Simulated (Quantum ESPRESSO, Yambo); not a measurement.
# Excitons of RbCl (Fm-3m) on ever denser meshes, part 3 of 4

How far does the k mesh set the exciton binding of RbCl (Fm-3m)?

Quantum ESPRESSO 7.5 and Yambo 5.3.0; PBE and many-body steps on it, plane waves. Known limits of the many-body steps: not at the basis limit; no spin-orbit coupling; bindings not settled in the k mesh.

So far. Step 8 (Triplet (no exchange term)): The lowest triplet lies at 6.509 eV; without spin-orbit coupling triplets are dark, so no spectrum is read. Step 9 (Empty states on the mesh, 6×6×6 mesh, 24 bands): On this mesh the gap is 5.003 eV.

### 11. k mesh (6×6×6)

This step: Bethe-Salpeter equation on PBE with a scissors shift, plane waves, norm-conserving pseudopotentials.

File bse6.in:

```
optics
bss
bse
em1s
dipoles
rim_cut
RandQpts= 1000000
RandGvec= 1 RL
Chimod= "HARTREE"
BSKmod= "SEX"
BSEmod= "resonant"
BSSmod= "d"
BSENGexx= 20 Ry
BSENGBlk= 4 Ry
% BSEQptR
 1 | 1 |
%
% BSEBands
 6 | 9 |
%
% BEnRange
 0 | 10 | eV
%
% BDmRange
 0.1 | 0.1 | eV
%
BEnSteps= 101
% BLongDir
 1 | 0 | 0 |
%
% BndsRnXs
 2 | 24 |
%
NGsBlkXs= 4 Ry
% LongDrXs
 1 | 1 | 1 |
%
% KfnQP_E
 2.806 | 1.0 | 1.0 |
%
WRbsWF
FFTGvecs= 30 Ry
```

Command:

```sh
$ OMP_NUM_THREADS=1 mpirun -n 4 yambo -F bse6.in -J bse6 -C bse6 > bse6.log
```

The log of the run:

```text
 Yambo, version 5.3.0

 [02] CORE Variables Setup
 =========================

  [... cell, symmetries and grids as in the set-up ...]

  [02.05] Energies & Occupations
  ==============================

  [X] === General ===
  [X] Electronic Temperature                        :  0.000000  0.000000 [eV K]
  [X] Bosonic    Temperature                        :  0.000000  0.000000 [eV K]
  [X] Finite Temperature mode                       : no
  [X] El. density                                   :  0.22475E+24 [cm-3]
  [X] Fermi Level                                   :  1.059426 [eV]

  [X] === Gaps and Widths ===
  [X] Conduction Band Min                           :  5.002749 [eV]
  [X] Valence Band Max                              :  0.000000 [eV]
  [X] Filled Bands                                  :   8
  [X] Empty Bands                                   :   9  24
  [X] Direct Gap                                    :  5.002749 [eV]
  [X] Direct Gap localized at k                     :  1
  [X] Indirect Gap                                  :  5.002749 [eV]
  [X] Indirect Gap between kpts                     :  1  1
  [X] Last valence band width                       :  0.337910 [eV]
  [X] 1st conduction band width                     :  2.744407 [eV]

 [03] Transferred momenta grid and indexing
 ==========================================

 [BZ sampling] Q-grid is User defined and/or read from the database

 IBZ Q-points                                      :  16
 BZ  Q-points                                      :  216

 K/Q-points units:
 rlu = crystal or reduced units; cc = cartesian coordinates; iku = interal k-units

 Q [ 1]         [rlu]:  0.000000  0.000000  0.000000
 Q [ 2]         [rlu]: -0.12525E-17 -0.12525E-17  0.16667
[...]
Global Gauge                                     : length
  X matrix size                                    :   65
  X band range                                     :   2  24
  X e/h energy range                               : -1.000000 -1.000000 [eV]
  X Time ordering                                  : T
  X Hxc Kernel                                     : HARTREE
  X Drude frequency                                :  0.000000  0.000000
  X poles                                          :  100.0000 [o/o]
  RL vectors in the sum                            :  1411
  [r,Vnl] included                                 : yes
  Field direction                                  :  0.577350E-5  0.577350E-5  0.577350E-5
  BZ energy Double Grid                            : no
  BZ energy DbGd points                            : 0
  BZ Q point size factor                           : -1.000000
  X Optical Averaged directions                    : none

 [08] Bethe Salpeter Equation driver
 ===================================

  [08.01] Bethe Salpeter Equation @q1
  ===================================

   [08.01.01] Transition pre-analysis @q1
   ======================================

   [08.01.02] Transition Groups build-up @q1
   =========================================

   [BSK] Transition groups (total):   32
   [BSK] Size (resonant):   648
   [BSK]         (total):   648
   [BSK] N. of matrices :  1

   [08.01.03] Loading Dipoles @q1
   ==============================

   [08.01.04] Independent Particles properties @q1
   ===============================================

   ==========================================================

   [BSE] Exchange components :   749
   [BSE] Correlation components :    65   385

    [08.01.05.01] Screened interaction header I/O
    =============================================

    [08.01.05.02] Main kernel loop
    ==============================

    [08.01.05.03] Wave-Function Phases
    ==================================

    [BSE] WF phases found       :  67.51302 [o/o]

   [08.01.06] BSE solver(s) @q1
   ============================

   [08.01.07] Diago Solver @q1
   ===========================

 [11] Game Over & Game summary
```

Numbers from this step:

```yaml
transitions_in_the_window: 648
direct_gap_of_the_transition_levels: 7.809 eV
lowest_state: 6.872 eV
first_strong_exciton_over_a_fiftieth_of_the_strongest_listed: 6.872 eV
binding_of_the_lowest_state_below_the_direct_gap: 0.9367 eV
coulomb_term_of_one_mesh_cell: 0.7570 eV
```

The binding is 1.2 times the screened Coulomb term of one mesh cell (0.76 eV), so it is not shown settled.

The lowest state lies at 6.872 eV, 0.937 eV under the direct gap.

The window of bands is narrower than in the first exciton run, so this row is not like for like with it.

### 12. Triplet (no exchange term)

bse7.in, as its differences from bse6.in of step 11:

```diff
@@ -12,3 +12,3 @@
 BSSmod= "d"
-BSENGexx= 20 Ry
+BSENGexx= 1 RL
 BSENGBlk= 4 Ry
```

Command:

```sh
$ OMP_NUM_THREADS=1 mpirun -n 4 yambo -F bse7.in -J bse7,bse6_W -C bse7 > bse7.log
```

The log of the run:

```text
 Yambo, version 5.3.0

 [02] CORE Variables Setup
 =========================

  [... cell, symmetries and grids as in the set-up ...]

  [02.05] Energies & Occupations
  ==============================

  [X] === General ===
  [X] Electronic Temperature                        :  0.000000  0.000000 [eV K]
  [X] Bosonic    Temperature                        :  0.000000  0.000000 [eV K]
  [X] Finite Temperature mode                       : no
  [X] El. density                                   :  0.22475E+24 [cm-3]
[...]

 [11] Game Over & Game summary
[key lines of the parts left out:]
```

The lowest triplet lies at 6.817 eV; without spin-orbit coupling triplets are dark, so no spectrum is read.

### 13. Empty states on the mesh, 8×8×8 mesh, 24 bands

This step: Quantum ESPRESSO 7.5; DFT, PBE, plane waves, norm-conserving pseudopotentials.

File pw.in:

```
&control
  calculation = 'nscf'
  prefix = 'x'
  outdir = 'o'
  pseudo_dir = 'pseudo'
/
&system
  ibrav = 0
  nat = 2
  ntyp = 2
  ecutwfc = 50.0
  nbnd = 24
  force_symmorphic = .true.
/
&electrons
  conv_thr = 1e-9
  electron_maxstep = 80
  diago_full_acc = .true.
  diago_thr_init = 5e-6
/
ATOMIC_SPECIES
  Rb 85.468 Rb.upf
  Cl 35.45 Cl.upf
CELL_PARAMETERS angstrom
  -0.0000000000 3.2895000000 3.2895000000
  3.2895000000 -0.0000000000 3.2895000000
  3.2895000000 3.2895000000 -0.0000000000
ATOMIC_POSITIONS crystal
  Rb 0.0000000000 0.0000000000 0.0000000000
  Cl 0.5000000000 0.5000000000 0.5000000000
K_POINTS automatic
  8 8 8 0 0 0
```

Command:

```sh
$ OMP_NUM_THREADS=1 mpirun -n 4 pw.x -nk 4 -in pw.in > pw.out
```

The log of the run:

```text
[banner, memory and clock lines left out]
Program PWSCF v.7.5 starts

     Atomic positions and unit cell read from directory:
     o/x.save/

     Message from routine setup:
     using ibrav=0 with symmetry is DISCOURAGED, use correct ibrav instead

     G-vector sticks info

     bravais-lattice index     =            0
     lattice parameter (alat)  =       8.7911  a.u.
     unit-cell volume          =     480.4147 (a.u.)^3
     number of atoms/cell      =            2
     number of atomic types    =            2
     number of electrons       =        16.00
[...]
6.0622   9.0467   9.0467   9.0467  10.0184  10.0184  13.1512  17.8235
    17.8235  17.8235  19.2778  19.2779  19.2779  20.7039  20.7040  20.7040

          k = 0.0884 0.0884-0.0884 (  2830 PWs)   bands (ev):

[...]
k = 0.1768 0.1768-0.1768 (  2872 PWs)   bands (ev):

[...]
7.3248   8.8254   9.8038   9.8038  10.8869  10.8869  14.7110  15.5477
    15.6986  15.6986  17.2186  17.2186  17.7850  20.7068  20.8259  20.8259

          k = 0.2652 0.2652-0.2652 (  2869 PWs)   bands (ev):

     [... further k-points ...]

     highest occupied, lowest unoccupied level (ev):     1.0594    6.0622

     XML data file, pseudopotentials, collected wavefunctions
```

Run time: 4.7 s. Hardware: 4 MPI ranks; peak memory 0.22 GiB; 18 s of CPU time.

Numbers from this step:

```yaml
gap: 5.003 eV
k_of_the_valence_top: 0, 0, 0
k_of_the_conduction_bottom: 0, 0, 0
least_direct_gap: 5.003 eV
k_points_computed: 29
lowest_point_of_the_top_converged_band_above_the_valence_top: 19.13 eV
```

On this mesh the gap is 5.003 eV.

### 14. Conversion and set-up

This step: Yambo 5.3.0; conversion and set-up on PBE, plane waves, norm-conserving pseudopotentials.

Command:

```sh
$ (cd o/x.save; p2y > p2y.log; mv SAVE ../..); yambo > setup.log
```

The log of the run:

```text
 Yambo, version 5.3.0

 [02] CORE Variables Setup
 =========================

  [02.01] Unit cells
  ==================

  Cell kind             :  FCC
  Atoms in the cell     :  Rb  Cl
  number of Rb atoms    :  1
  number of Cl atoms    :  1

  List of atomic masses
  Mass of Rb    :  85.46800
  Mass of Cl    :  35.45000

  List of atomic coordinates    : [cc]
  Rb1       :  0.000000  0.000000  0.000000  order 1
  Cl1       :  6.216254  6.216254  6.216254  order 2

  Alat factors          :  6.216254  6.216254  6.216254 [a.u.]
  Direct lattice volume :  480.4147 [a.u.]
[...]
Q [ 1]         [rlu]:  0.000000  0.000000  0.000000
 Q [ 2]         [rlu]: -0.41871E-17 -0.41871E-17  0.12500
 Q [ 3]         [rlu]: -0.83742E-17 -0.83742E-17  0.25000
[...]
Q [ 8]         [rlu]: -0.80785E-17  0.12500      0.37500
 Q [ 9]         [rlu]:  0.82514E-16  0.12500      0.50000
 Q [10]         [rlu]:  0.71668E-16  0.12500     -0.37500
     [... 17 further rows ...]
 Q [28]         [rlu]:  0.125000 -0.500000 -0.375000
 Q [29]         [rlu]:  0.250000 -0.500000 -0.250000

  [03.01] X indexes
  =================

   [03.01.01] Sigma indexes
   ========================

 [06] Game Over & Game summary
```

### 15. k mesh (8×8×8)

This step: Bethe-Salpeter equation on PBE with a scissors shift, plane waves, norm-conserving pseudopotentials.

bse9.in, as its differences from bse7.in of step 12:

```diff
@@ -12,3 +12,3 @@
 BSSmod= "d"
-BSENGexx= 1 RL
+BSENGexx= 20 Ry
 BSENGBlk= 4 Ry
@@ -18,3 +18,3 @@
 % BSEBands
- 6 | 9 |
+ 6 | 10 |
 %
```

Command:

```sh
$ OMP_NUM_THREADS=1 mpirun -n 4 yambo -F bse9.in -J bse9 -C bse9 > bse9.log
```

The log of the run:

```text
 Yambo, version 5.3.0

 [02] CORE Variables Setup
 =========================

  [... cell, symmetries and grids as in the set-up ...]

  [02.05] Energies & Occupations
  ==============================

  [X] === General ===
  [X] Electronic Temperature                        :  0.000000  0.000000 [eV K]
  [X] Bosonic    Temperature                        :  0.000000  0.000000 [eV K]
  [X] Finite Temperature mode                       : no
  [X] El. density                                   :  0.22475E+24 [cm-3]
[...]
[08.01.04] Independent Particles properties @q1
   ===============================================

   ==========================================================

   [BSE] Exchange components :   749
   [BSE] Correlation components :    65   385

    [08.01.05.01] Screened interaction header I/O
    =============================================

    [08.01.05.02] Main kernel loop
    ==============================

    [08.01.05.03] Wave-Function Phases
    ==================================

    [BSE] WF phases found       :  78.16092 [o/o]

   [08.01.06] BSE solver(s) @q1
   ============================

   [08.01.07] Diago Solver @q1
   ===========================

 [11] Game Over & Game summary
```

This step gave:

* transitions in the window: 3072
* direct gap of the transition levels: 7.809 eV
* lowest state: 6.791 eV
* first strong exciton (over a fiftieth of the strongest listed): 6.791 eV
* binding of the lowest state below the direct gap: 1.018 eV
* Coulomb term of one mesh cell: 0.5677 eV

The binding is 1.8 times the screened Coulomb term of one mesh cell (0.57 eV), so it is not shown settled.

The lowest state lies at 6.791 eV, 1.018 eV under the direct gap.

The window of bands is narrower than in the first exciton run, so this row is not like for like with it.

The program warns that the window of bands cuts a degenerate level, which breaks the symmetry of states and spectrum.

### 16. Triplet (no exchange term)

bse10.in, as its differences from bse9.in of step 15:

```diff
@@ -12,3 +12,3 @@
 BSSmod= "d"
-BSENGexx= 20 Ry
+BSENGexx= 1 RL
 BSENGBlk= 4 Ry
```

Command:

```sh
$ OMP_NUM_THREADS=1 mpirun -n 4 yambo -F bse10.in -J bse10,bse9_W -C bse10 > bse10.log
```

The log of the run:

```text
 Yambo, version 5.3.0

 [02] CORE Variables Setup
 =========================

  [... cell, symmetries and grids as in the set-up ...]

  [02.05] Energies & Occupations
  ==============================

  [X] === General ===
  [X] Electronic Temperature                        :  0.000000  0.000000 [eV K]
  [X] Bosonic    Temperature                        :  0.000000  0.000000 [eV K]
  [X] Finite Temperature mode                       : no
  [X] El. density                                   :  0.22475E+24 [cm-3]
[...]
[06] Dipoles
 ============

  [06.01] Setup: observables and procedures
  =========================================

  [WARNING] [r,Vnl^pseudo] included in position and velocity dipoles.

  [WARNING] In case H contains other non local terms, these are neglected

 [07] Static Dielectric Matrix
 =============================

    [08.01.05.02] Main kernel loop
    ==============================

    [08.01.05.03] Wave-Function Phases
    ==================================

    [BSE] WF phases found       :  78.16092 [o/o]

   [08.01.06] BSE solver(s) @q1
   ============================

   [08.01.07] Diago Solver @q1
   ===========================

 [11] Game Over & Game summary
```

The lowest triplet lies at 6.687 eV; without spin-orbit coupling triplets are dark, so no spectrum is read.

The program warns that the window of bands cuts a degenerate level, which breaks the symmetry of states and spectrum.

### 17. Empty states on the mesh, 10×10×10 mesh, 24 bands

This step: Quantum ESPRESSO 7.5; DFT, PBE, plane waves, norm-conserving pseudopotentials.

Edit pw.in of step 13 so:

```diff
@@ -31,2 +31,2 @@
 K_POINTS automatic
-  8 8 8 0 0 0
+  10 10 10 0 0 0
```

Command:

```sh
$ OMP_NUM_THREADS=1 mpirun -n 4 pw.x -nk 4 -in pw.in > pw.out
```

The log of the run:

```text
[banner, memory and clock lines left out]
Program PWSCF v.7.5 starts

     Atomic positions and unit cell read from directory:
     o/x.save/

     Message from routine setup:
     using ibrav=0 with symmetry is DISCOURAGED, use correct ibrav instead

     G-vector sticks info

     bravais-lattice index     =            0
     lattice parameter (alat)  =       8.7911  a.u.
     unit-cell volume          =     480.4147 (a.u.)^3
     number of atoms/cell      =            2
     number of atomic types    =            2
     number of electrons       =        16.00
[...]
6.0622   9.0467   9.0467   9.0467  10.0184  10.0184  13.1512  17.8235
    17.8235  17.8235  19.2778  19.2779  19.2779  20.7039  20.7040  20.7040

          k = 0.0707 0.0707-0.0707 (  2827 PWs)   bands (ev):

[...]
k = 0.1414 0.1414-0.1414 (  2866 PWs)   bands (ev):

[...]
6.9239   8.8454   9.5383   9.5383  10.5923  10.5923  14.5779  15.6416
    16.3229  16.3229  17.7795  17.7795  18.4694  20.5568  20.5574  20.5574

          k = 0.2121 0.2121-0.2121 (  2866 PWs)   bands (ev):

     [... further k-points ...]

     highest occupied, lowest unoccupied level (ev):     1.0594    6.0622

     XML data file, pseudopotentials, collected wavefunctions
```

Run time: 6.7 s. Hardware: 4 MPI ranks; peak memory 0.22 GiB.

This step gave:

* gap: 5.003 eV
* k of the valence top: 0, 0, 0
* k of the conduction bottom: 0, 0, 0
* least direct gap: 5.003 eV
* k points computed: 47
* lowest point of the top converged band, above the valence top: 19.18 eV

On this mesh the gap is 5.003 eV.

### 18. Conversion and set-up

This step: Yambo 5.3.0; conversion and set-up on PBE, plane waves, norm-conserving pseudopotentials.

Command:

```sh
$ (cd o/x.save; p2y > p2y.log; mv SAVE ../..); yambo > setup.log
```

The log of the run:

```text
 Yambo, version 5.3.0

 [02] CORE Variables Setup
 =========================

  [02.01] Unit cells
  ==================

  Cell kind             :  FCC
  Atoms in the cell     :  Rb  Cl
  number of Rb atoms    :  1
  number of Cl atoms    :  1

  List of atomic masses
  Mass of Rb    :  85.46800
  Mass of Cl    :  35.45000

  List of atomic coordinates    : [cc]
  Rb1       :  0.000000  0.000000  0.000000  order 1
  Cl1       :  6.216254  6.216254  6.216254  order 2

  Alat factors          :  6.216254  6.216254  6.216254 [a.u.]
  Direct lattice volume :  480.4147 [a.u.]
[...]
Q [ 1]         [rlu]:  0.000000  0.000000  0.000000
 Q [ 2]         [rlu]: -0.59626E-17  0.97628E-18  0.10000
 Q [ 3]         [rlu]: -0.12073E-16  0.18047E-17  0.20000
[...]
Q [ 8]         [rlu]: -0.19914E-16  0.10000      0.20000
 Q [ 9]         [rlu]: -0.39829E-16  0.10000      0.30000
 Q [10]         [rlu]: -0.40840E-17  0.10000      0.40000
     [... 35 further rows ...]
 Q [46]         [rlu]:  0.200000  0.400000 -0.300000
 Q [47]         [rlu]:  0.200000 -0.500000 -0.300000

  [03.01] X indexes
  =================

   [03.01.01] Sigma indexes
   ========================

 [06] Game Over & Game summary
```

### 19. k mesh (10×10×10)

This step: Bethe-Salpeter equation on PBE with a scissors shift, plane waves, norm-conserving pseudopotentials.

bse12.in, as its differences from bse10.in of step 16:

```diff
@@ -12,3 +12,3 @@
 BSSmod= "d"
-BSENGexx= 1 RL
+BSENGexx= 20 Ry
 BSENGBlk= 4 Ry
@@ -18,3 +18,3 @@
 % BSEBands
- 6 | 10 |
+ 6 | 9 |
 %
```

Command:

```sh
$ OMP_NUM_THREADS=1 mpirun -n 4 yambo -F bse12.in -J bse12 -C bse12 > bse12.log
```

The log of the run:

```text
 Yambo, version 5.3.0

 [02] CORE Variables Setup
 =========================

  [... cell, symmetries and grids as in the set-up ...]

  [02.05] Energies & Occupations
  ==============================

  [X] === General ===
  [X] Electronic Temperature                        :  0.000000  0.000000 [eV K]
  [X] Bosonic    Temperature                        :  0.000000  0.000000 [eV K]
  [X] Finite Temperature mode                       : no
  [X] El. density                                   :  0.22475E+24 [cm-3]
[...]
[08.01.04] Independent Particles properties @q1
   ===============================================

   ==========================================================

   [BSE] Exchange components :   749
   [BSE] Correlation components :    65   385

    [08.01.05.01] Screened interaction header I/O
    =============================================

    [08.01.05.02] Main kernel loop
    ==============================

    [08.01.05.03] Wave-Function Phases
    ==================================

    [BSE] WF phases found       :  82.38032 [o/o]

   [08.01.06] BSE solver(s) @q1
   ============================

   [08.01.07] Diago Solver @q1
   ===========================

 [11] Game Over & Game summary
```

Numbers from this step:

* transitions in the window: 3000
* direct gap of the transition levels: 7.809 eV
* lowest state: 6.894 eV
* first strong exciton (over a fiftieth of the strongest listed): 6.894 eV
* binding of the lowest state below the direct gap: 0.9145 eV
* Coulomb term of one mesh cell: 0.4541 eV

The lowest state lies at 6.894 eV, 0.914 eV under the direct gap.

The ε₂ has structure finer than the step of the table below, so its rows give means over 0.5 eV, whole bins alone (the curve runs from 0 to 10 eV). Peaks (eV: height): BSE 6.90: 3.97, 8.10: 2.88; no electron-hole interaction 8.60: 0.757, 9.50: 1.55.

Field along x; broadening 0.1 eV; transition window only. Limits: finite bands, cutoff and mesh; no spin-orbit coupling. The ε₂ by photon energy; means over each step:

```tsv
photon energy (eV)	BSE	no electron-hole interaction
0.5	0.00217	0.00135
1.0	0.00251	0.00151
1.5	0.00294	0.00170
2.0	0.00350	0.00193
2.5	0.00423	0.00222
3.0	0.00522	0.00257
3.5	0.00663	0.00302
4.0	0.00873	0.00359
4.5	0.0121	0.00436
5.0	0.0181	0.00541
5.5	0.0307	0.00691
6.0	0.0686	0.00922
6.5	0.435	0.0131
7.0	1.80	0.0209
7.5	0.592	0.0506
8.0	1.75	0.285
8.5	0.809	0.549
9.0	0.699	0.790
9.5	0.487	1.34
```

The window of bands is narrower than in the first exciton run, so this row is not like for like with it.

(Part 3 of 4 ends here.)

[Paths, hosts, dates, memory and timing lines, banners, echoed tables and standing remarks are left out of the program output.]

[Logs are printed without paths, hosts, clocks, repeated set-up lines and the standing remarks that a program may print on its own settings, such as how far it seeks lower states.]

[Runs of the session that timed out or met a known fault of the program may be left out.]

[Hosts, paths, dates, database ids (printed as entryN), source tags and the programs' standing remarks are cut or masked in the printed files.]
